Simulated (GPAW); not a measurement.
A computed C K-edge spectrum of one site in a crystal of C and W, with its zero at a photon energy of about 283.9 eV (raw 290.6 eV, less 6.7 eV of added terms; uncertain by a few eV). Method: GPAW, PBE, excited-electron core hole (neutral cell) in a small cell, dipole transitions, broadening that rises with energy, without spin-orbit coupling.

Energy from the lowest empty level; intensity scaled to a mean of 1 over the first 20 eV:

```tsv
E (eV)	intensity
-2.0	0.00
-1.0	0.01
0.0	0.83
1.0	1.83
2.0	1.59
3.0	1.55
4.0	1.52
5.0	1.50
6.0	1.26
7.0	1.06
8.0	0.82
9.0	0.69
10.0	0.95
11.0	1.15
12.0	1.03
13.0	0.78
14.0	0.73
15.0	0.68
16.0	0.59
17.0	0.52
18.0	0.49
19.0	0.44
20.0	0.39
21.0	0.40
22.0	0.44
23.0	0.49
24.0	0.52
25.0	0.54
26.0	0.53
27.0	0.54
28.0	0.57
29.0	0.61
30.0	0.63
31.0	0.63
32.0	0.60
```

Which coordination does this site have?

A K edge sees empty p states; the first features are C p mixed into the empty d states of the W neighbours, and the broad ones above probably into the cations' higher empty bands. It is atom 3 of W2C (P-3m1), with 6 W at 2.13 Å (octahedral, site symmetry -3m). Its main maxima below 24 eV lie at 1.1 eV (1.84), 3.4 eV (1.60), 5.1 eV (1.50) and 11.2 eV (1.15). A near-edge spectrum doesn't fix the structure by itself; it is matched against candidates. The mesh is coarse (0.26 Å⁻¹ between points), so small maxima may be mesh ripples. The structure is a computed Materials Project entry and may be a hypothetical form.

Wall times of the underlying runs (GPAW, PBE, W2C, cutoff 430 eV), all on 4 MPI ranks of Intel Xeon 6975P-C (Granite Rapids), shared host:

| run | atoms | k-mesh | spectrum's k-mesh | empty bands | core hole | wall time |
| --- | --- | --- | --- | --- | --- | --- |
| SCF | 3 | 9×9×5 | – | – | – | 8.7 s |
| core-level spectrum | 24 | 3×3×3 | 4×4×4 | 264 | XCH | 14 min |

[Banner, clock and machine lines of the logs are left out without a mark of their own.]

[Logs are printed without paths, hosts, clocks, repeated set-up lines and the standing remarks that a program may print on its own settings, such as how far it seeks lower states.]

[Hosts, paths, dates, database ids (printed as entryN), source tags and the programs' standing remarks are cut or masked in the printed files.]

[Lists of maxima count a maximum above −3 eV only where it reaches 4 % of the highest in the window and stands out from its surroundings by 2 % of it (1.5 % where it reaches 55 %); shoulders and weaker maxima are passed over, and of the rest the first, up to two pre-edge ones and the few strongest are named.]
